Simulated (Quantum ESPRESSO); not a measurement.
# The valence band of KPF6 as photoemission sees it, part 5 of 14

Aim: the valence spectrum of KPF6 from He I to hard X-rays, and which orbitals make each feature.

Quantum ESPRESSO 7.5; DFT, LDA, plane waves, ultrasoft GBRV pseudopotentials, scalar-relativistic.

So far. Step 2 (The base run: self-consistent run): At this level the gap is 7.29 eV on the k-mesh of the self-consistent run, which can miss the band edges. Step 5 (The base run: bands): At this level the gap is 7.29 eV on the path.

### 6. A coarser DOS mesh: self-consistent run

A coarser mesh is cheaper; this run shows what it does to the DOS.

The input, scf.in:

```
&control
  calculation = 'scf'
  prefix = 'pes'
  outdir = './tmp'
  pseudo_dir = './pp'
  tprnfor = .true.
  tstress = .true.
/
&system
  ibrav = 0
  nat = 8
  ntyp = 3
  ecutwfc = 40.0
  ecutrho = 200.0
  occupations = 'smearing'
  nbnd = 48
  smearing = 'fd'
  degauss = 0.00147
/
&electrons
  conv_thr = 4.8e-08
  mixing_beta = 0.5
  electron_maxstep = 120
/
ATOMIC_SPECIES
K 39.0983 k_lda_v1.4.uspp.F.UPF
P 30.9738 p_lda_v1.5.uspp.F.UPF
F 18.9984 f_lda_v1.4.uspp.F.UPF
CELL_PARAMETERS angstrom
 2.573384399 1.485744176 4.670025813
 -2.573384399 1.485744176 4.670025813
 0.000000000 -2.971488351 4.670025813
ATOMIC_POSITIONS crystal
K 0.500000000 0.500000000 0.500000000
P 0.000000000 0.000000000 0.000000000
F 0.081337980 0.637054720 0.081337980
F 0.081337980 0.081337980 0.637054720
F 0.637054720 0.081337980 0.081337980
F 0.362945280 0.918662020 0.918662020
F 0.918662020 0.918662020 0.362945280
F 0.918662020 0.362945280 0.918662020
K_POINTS automatic
6 6 6 0 0 0
```

Command:

```bash
OMP_NUM_THREADS=1 mpirun -n 4 pw.x -nk 4 -in scf.in > scf.out
```

The log of the run:

```text
[banner, memory and clock lines left out]
Program PWSCF v.7.5 starts

          URL

     Message from routine setup:
     using ibrav=0 with symmetry is DISCOURAGED, use correct ibrav instead

     G-vector sticks info

     bravais-lattice index     =            0
     lattice parameter (alat)  =      10.4601  a.u.
     unit-cell volume          =     722.9626 (a.u.)^3
     number of atoms/cell      =            8
     number of atomic types    =            3
     number of electrons       =        56.00
     number of Kohn-Sham states=           48
     kinetic-energy cutoff     =      40.0000  Ry
     charge density cutoff     =     200.0000  Ry
     scf convergence threshold =      4.8E-08
     mixing beta               =       0.5000
     number of iterations used =            8  plain     mixing
     Exchange-correlation=  SLA  PZ   NOGX NOGC
                           (   1   1   0   0   0   0   0)

     celldm(1)=  10.460088  celldm(2)=   0.000000  celldm(3)=   0.000000
     celldm(4)=   0.000000  celldm(5)=   0.000000  celldm(6)=   0.000000

     crystal axes: (cart. coord. in units of alat)
               a(1) = (   0.464909   0.268415   0.843690 )
               a(2) = (  -0.464909   0.268415   0.843690 )
               a(3) = (   0.000000  -0.536831   0.843690 )

     reciprocal axes: (cart. coord. in units 2 pi/alat)
               b(1) = (  1.075479  0.620928  0.395090 )
               b(2) = ( -1.075479  0.620928  0.395090 )
               b(3) = ( -0.000000 -1.241856  0.395090 )

     PseudoPot. # 1 for K  read from file:
     ./pp/k_lda_v1.4.uspp.F.UPF
     Pseudo is Ultrasoft + core correction, Zval =  9.0
     Generated by new atomic code, or converted to UPF format
     Using radial grid of  841 points,  6 beta functions with:
                l(1) =   0
                l(2) =   0
                l(3) =   1
                l(4) =   1
                l(5) =   2
                l(6) =   2
     Q(r) pseudized with  6 coefficients,  rinner =    1.500   1.500   1.500
                                                       1.500   1.500

     PseudoPot. # 2 for P  read from file:
     ./pp/p_lda_v1.5.uspp.F.UPF
     Pseudo is Ultrasoft + core correction, Zval =  5.0
     Generated by new atomic code, or converted to UPF format
     Using radial grid of  903 points,  6 beta functions with:
                l(1) =   0
                l(2) =   0
                l(3) =   1
                l(4) =   1
                l(5) =   2
                l(6) =   2
     Q(r) pseudized with  8 coefficients,  rinner =    1.300   1.300   1.300
                                                       1.300   1.300

     PseudoPot. # 3 for F  read from file:
     ./pp/f_lda_v1.4.uspp.F.UPF
     Pseudo is Ultrasoft, Zval =  7.0
     Generated by new atomic code, or converted to UPF format
     Using radial grid of  799 points,  4 beta functions with:
                l(1) =   0
                l(2) =   0
                l(3) =   1
                l(4) =   1
     Q(r) pseudized with  8 coefficients,  rinner =    0.950   0.950   0.950

     atomic species   valence    mass     pseudopotential
     K                 9.00    39.09830     K ( 1.00)
     P                 5.00    30.97380     P ( 1.00)
     F                 7.00    18.99840     F ( 1.00)

     12 Sym. Ops., with inversion, found

   Cartesian axes

     site n.     atom                  positions (alat units)
         1        K      tau(   1) = (   0.0000000   0.0000000   1.2655347  )
         2        P      tau(   2) = (   0.0000000   0.0000000   0.0000000  )
         3        F      tau(   3) = (  -0.2583579   0.1491630   0.6747246  )
         4        F      tau(   4) = (   0.0000000  -0.2983260   0.6747246  )
         5        F      tau(   5) = (   0.2583579   0.1491630   0.6747246  )
         6        F      tau(   6) = (  -0.2583579  -0.1491630   1.8563448  )
         7        F      tau(   7) = (  -0.0000000   0.2983260   1.8563448  )
         8        F      tau(   8) = (   0.2583579  -0.1491630   1.8563448  )

     number of k points=    32  Fermi-Dirac smearing, width (Ry)=  0.0015
                       cart. coord. in units 2pi/alat
        k(    1) = (   0.0000000   0.0000000   0.0000000), wk =   0.0092593
        k(    2) = (  -0.0000000  -0.2069760   0.0658483), wk =   0.0555556
        k(    3) = (  -0.0000000  -0.4139519   0.1316966), wk =   0.0555556
        k(    4) = (   0.0000000   0.6209279  -0.1975450), wk =   0.0277778
        k(    5) = (  -0.1792464  -0.1034880   0.1316966), wk =   0.0555556
        k(    6) = (  -0.1792464  -0.3104640   0.1975450), wk =   0.1111111
        k(    7) = (  -0.1792464   0.7244159  -0.1316966), wk =   0.1111111
        k(    8) = (  -0.1792464   0.5174399  -0.0658483), wk =   0.1111111
        k(    9) = (  -0.1792464   0.3104640  -0.0000000), wk =   0.0555556
        k(   10) = (  -0.3584929  -0.2069760   0.2633933), wk =   0.0555556
        k(   11) = (  -0.3584929   0.8279039  -0.0658483), wk =   0.1111111
        k(   12) = (  -0.3584929   0.6209279  -0.0000000), wk =   0.0555556
        k(   13) = (   0.5377393   0.3104640  -0.3950899), wk =   0.0277778
        k(   14) = (  -0.0000000   0.0000000   0.1975450), wk =   0.0185185
        k(   15) = (  -0.0000000  -0.2069760   0.2633933), wk =   0.0555556
        k(   16) = (   0.0000000   0.8279039  -0.0658483), wk =   0.0555556
[...]
k(   25) = (   0.7169858  -0.0000000  -0.1975450), wk =   0.0555556
        k(   26) = (   0.5377393   0.3104640  -0.1975450), wk =   0.0555556
        k(   27) = (  -0.0000000   0.0000000   0.3950899), wk =   0.0185185
        k(   28) = (   0.0000000   1.0348799   0.0658483), wk =   0.0555556
        k(   29) = (   0.0000000   0.8279039   0.1316966), wk =   0.0555556
        k(   30) = (   0.8962322   0.5174399  -0.2633933), wk =   0.0555556
        k(   31) = (   0.8962322   0.3104640  -0.1975450), wk =   0.0555556
        k(   32) = (   0.0000000   0.0000000  -0.5926349), wk =   0.0092593

     Dense  grid:    34509 G-vectors     FFT dimensions: (  48,  48,  48)

     Smooth grid:    24737 G-vectors     FFT dimensions: (  45,  45,  45)

     Initial potential from superposition of free atoms

     starting charge      55.4971, renormalised to      56.0000
     Starting wfcs are   36 randomized atomic wfcs +   12 random wfcs

     per-process dynamical memory:    58.4 Mb

     Self-consistent Calculation

     iteration #  1     ecut=    40.00 Ry     beta= 0.50
     Davidson diagonalization with overlap
     ethr =  1.00E-02,  avg # of iterations =  6.8

     Threshold (ethr) on eigenvalues was too large:
     Diagonalizing with lowered threshold

     Davidson diagonalization with overlap
     ethr =  9.41E-04,  avg # of iterations =  1.1

     total energy              =    -364.41237432 Ry
     estimated scf accuracy    <       0.52385708 Ry

     iteration #  2     ecut=    40.00 Ry     beta= 0.50
     Davidson diagonalization with overlap
     ethr =  9.35E-04,  avg # of iterations =  2.8

     total energy              =    -364.55038821 Ry
     estimated scf accuracy    <       0.06880510 Ry

     iteration #  3     ecut=    40.00 Ry     beta= 0.50
     Davidson diagonalization with overlap
     ethr =  1.23E-04,  avg # of iterations =  3.1

     total energy              =    -364.55990466 Ry
     estimated scf accuracy    <       0.00530375 Ry

     iteration #  4     ecut=    40.00 Ry     beta= 0.50
     Davidson diagonalization with overlap
     ethr =  9.47E-06,  avg # of iterations =  5.1

     total energy              =    -364.56027900 Ry
     estimated scf accuracy    <       0.00014905 Ry

     iteration #  5     ecut=    40.00 Ry     beta= 0.50
     Davidson diagonalization with overlap
     ethr =  2.66E-07,  avg # of iterations =  6.1

     total energy              =    -364.56033239 Ry
     estimated scf accuracy    <       0.00000309 Ry

     iteration #  6     ecut=    40.00 Ry     beta= 0.50
     Davidson diagonalization with overlap
     ethr =  5.52E-09,  avg # of iterations =  2.9

     total energy              =    -364.56033313 Ry
     estimated scf accuracy    <       0.00000039 Ry

     iteration #  7     ecut=    40.00 Ry     beta= 0.50
     Davidson diagonalization with overlap
     ethr =  7.05E-10,  avg # of iterations =  2.2

     End of self-consistent calculation

          k = 0.0000 0.0000 0.0000 (  3131 PWs)   bands (ev):

   -24.9377 -23.2564 -21.0246 -20.9355 -20.9355 -20.0611 -20.0611  -8.6303
    -8.6303  -8.6153  -8.1633  -5.3154  -4.8603  -4.8603  -3.4786  -3.3697
    -3.3697  -2.4699  -2.4699  -1.0370  -1.0370  -0.8321  -0.7996  -0.6861
    -0.6861   0.0505   0.0505   0.1469   7.5346  10.3474  12.1511  12.2493
    12.2493  12.9291  12.9291  12.9436  13.6872  14.1401  14.1401  15.6255
    16.4634  16.4634  17.1121  17.9831  18.1029  18.1029  18.5570  18.5570

          k =-0.0000-0.2070 0.0658 (  3096 PWs)   bands (ev):

   -24.9337 -23.2462 -21.0165 -20.9658 -20.9380 -20.0681 -20.0598  -8.6670
    -8.6275  -8.6262  -8.0247  -5.2243  -4.9441  -4.8398  -3.4154  -3.3094
    -3.2880  -2.5149  -2.4636  -1.1370  -1.0303  -0.9205  -0.8509  -0.8327
    -0.7033   0.0060   0.0302   0.1040   7.9016  10.4364  11.9102  12.1115
    12.3362  12.7091  12.8468  13.4028  13.7329  14.1918  14.2656  15.5253
    15.9447  16.2564  17.3362  17.9193  18.0381  18.2497  18.6298  18.6730

          k =-0.0000-0.4140 0.1317 (  3092 PWs)   bands (ev):

   -24.9258 -23.2251 -21.0282 -20.9980 -20.9430 -20.0833 -20.0575  -8.7043
    -8.6461  -8.6225  -7.7705  -5.1790  -4.9584  -4.7974  -3.3593  -3.1146
    -3.0948  -2.6097  -2.4293  -1.4484  -1.1947  -1.1431  -0.9743  -0.8819
    -0.6983  -0.0950  -0.0578   0.0860   8.7997  10.5420  11.5196  12.0652
[...]
k = 0.0000 0.6209-0.1975 (  3094 PWs)   bands (ev):

[...]
k =-0.1792-0.1035 0.1317 (  3097 PWs)   bands (ev):

[...]
k =-0.1792-0.3105 0.1975 (  3094 PWs)   bands (ev):

[...]
k =-0.1792 0.7244-0.1317 (  3085 PWs)   bands (ev):

[...]
k =-0.1792 0.5174-0.0658 (  3089 PWs)   bands (ev):

[...]
k =-0.1792 0.3105-0.0000 (  3100 PWs)   bands (ev):

[...]
k =-0.3585-0.2070 0.2634 (  3088 PWs)   bands (ev):

[...]
k =-0.3585 0.8279-0.0658 (  3087 PWs)   bands (ev):

[...]
k =-0.3585 0.6209-0.0000 (  3084 PWs)   bands (ev):

[...]
k = 0.5377 0.3105-0.3951 (  3090 PWs)   bands (ev):

[...]
k =-0.0000 0.0000 0.1975 (  3078 PWs)   bands (ev):

[...]
k =-0.0000-0.2070 0.2634 (  3083 PWs)   bands (ev):

[...]
k = 0.0000 0.8279-0.0658 (  3089 PWs)   bands (ev):

[...]
k = 0.0000 0.6209-0.0000 (  3100 PWs)   bands (ev):

[...]
k = 0.0000 0.4140 0.0658 (  3099 PWs)   bands (ev):

[...]
k =-0.1792-0.1035 0.3292 (  3081 PWs)   bands (ev):

[...]
k =-0.1792 0.9314-0.0000 (  3084 PWs)   bands (ev):

[...]
k =-0.1792 0.7244 0.0658 (  3091 PWs)   bands (ev):

[...]
k =-0.1792 0.5174 0.1317 (  3094 PWs)   bands (ev):

[...]
k = 0.7170 0.4140-0.3292 (  3091 PWs)   bands (ev):

[...]
k = 0.7170 0.2070-0.2634 (  3091 PWs)   bands (ev):

[...]
k = 0.7170-0.0000-0.1975 (  3074 PWs)   bands (ev):

[...]
k = 0.5377 0.3105-0.1975 (  3105 PWs)   bands (ev):

[...]
k =-0.0000 0.0000 0.3951 (  3075 PWs)   bands (ev):

[...]
k = 0.0000 1.0349 0.0658 (  3081 PWs)   bands (ev):

[...]
k = 0.0000 0.8279 0.1317 (  3089 PWs)   bands (ev):

[...]
k = 0.8962 0.5174-0.2634 (  3064 PWs)   bands (ev):

[...]
k = 0.8962 0.3105-0.1975 (  3086 PWs)   bands (ev):

[...]
11.5131  12.4123  12.8023  12.9624  13.5363  14.4257  14.5632  15.5228
    15.7406  16.4062  17.0081  17.7381  18.1301  18.2796  18.3030  18.7556

          k = 0.0000 0.0000-0.5926 (  3054 PWs)   bands (ev):

   -24.9264 -23.2325 -21.0955 -20.9895 -20.9895 -19.9920 -19.9920  -8.6982
    -8.6411  -8.6411  -7.8281  -5.2935  -5.1586  -5.1586  -3.2718  -3.2718
    -3.1909  -2.1204  -2.1204  -1.6852  -1.2343  -1.2343  -0.7726  -0.7147
    -0.7147   0.0768   0.2459   0.2459   9.1205  10.3092  11.1473  11.2492
    11.8407  11.8407  13.0174  13.0174  14.1541  14.8599  14.8599  15.4790
    15.7530  15.7530  17.5079  17.5079  17.6438  18.0745  18.2214  18.2214

     the Fermi energy is     3.1842 ev

!    total energy              =    -364.56033317 Ry
     estimated scf accuracy    <       0.00000002 Ry
     smearing contrib. (-TS)   =       0.00000000 Ry
     internal energy E=F+TS    =    -364.56033317 Ry

     The total energy is F=E-TS. E is the sum of the following terms:
     one-electron contribution =    -202.19118943 Ry
     hartree contribution      =     129.16672586 Ry
     xc contribution           =     -70.22904613 Ry
     ewald contribution        =    -221.30682347 Ry

     convergence has been achieved in   7 iterations

     Forces acting on atoms (cartesian axes, Ry/au):

     atom    1 type  1   force =    -0.00000000   -0.00000000    0.00000000
     atom    2 type  2   force =    -0.00000000   -0.00000000   -0.00000000
     atom    3 type  3   force =     0.00135989   -0.00078514   -0.00161859
     atom    4 type  3   force =    -0.00000000    0.00157027   -0.00161859
     atom    5 type  3   force =    -0.00135989   -0.00078514   -0.00161859
     atom    6 type  3   force =     0.00135989    0.00078514    0.00161859
     atom    7 type  3   force =     0.00000000   -0.00157027    0.00161859
     atom    8 type  3   force =    -0.00135989    0.00078514    0.00161859

     Total force =     0.005524     Total SCF correction =     0.000564
     SCF correction compared to forces is large: reduce conv_thr to get better values

     Computing stress (Cartesian axis) and pressure

          total   stress  (Ry/bohr**3)                   (kbar)     P=      -21.15
  -0.00015132  -0.00000000   0.00000000          -22.26       -0.00        0.00
  -0.00000000  -0.00015132   0.00000000           -0.00      -22.26        0.00
  -0.00000000   0.00000000  -0.00012873           -0.00        0.00      -18.94

     XML data file, charge density, pseudopotentials, collected wavefunctions

                                        0.00s GPU  (     327 calls)
```

The job ended after 19 s (4 MPI ranks of Intel Xeon Platinum 8375C at 2.90GHz (Ice Lake), shared host).

Numbers from this step:

```yaml
fermi_energy: 3.184 eV
```

The run ends at a pressure of -2.11 GPa, with forces up to 0.058 eV/Å.

(Continued in part 6 of 14.)

[Logs are printed without paths, hosts, clocks, repeated set-up lines and the standing remarks that a program may print on its own settings, such as how far it seeks lower states.]

[Hosts, paths, dates, database ids (printed as entryN), source tags and the programs' standing remarks are cut or masked in the printed files.]

[Maps of the electrostatic potential energy from the unnamed code leave out the sawtooth potential of an applied field or a dipole correction, so their vacuum need not be flat; work functions include it.]

[Peak lists hold at most the 14 tallest peaks of each spectrum; further lines can be left out.]
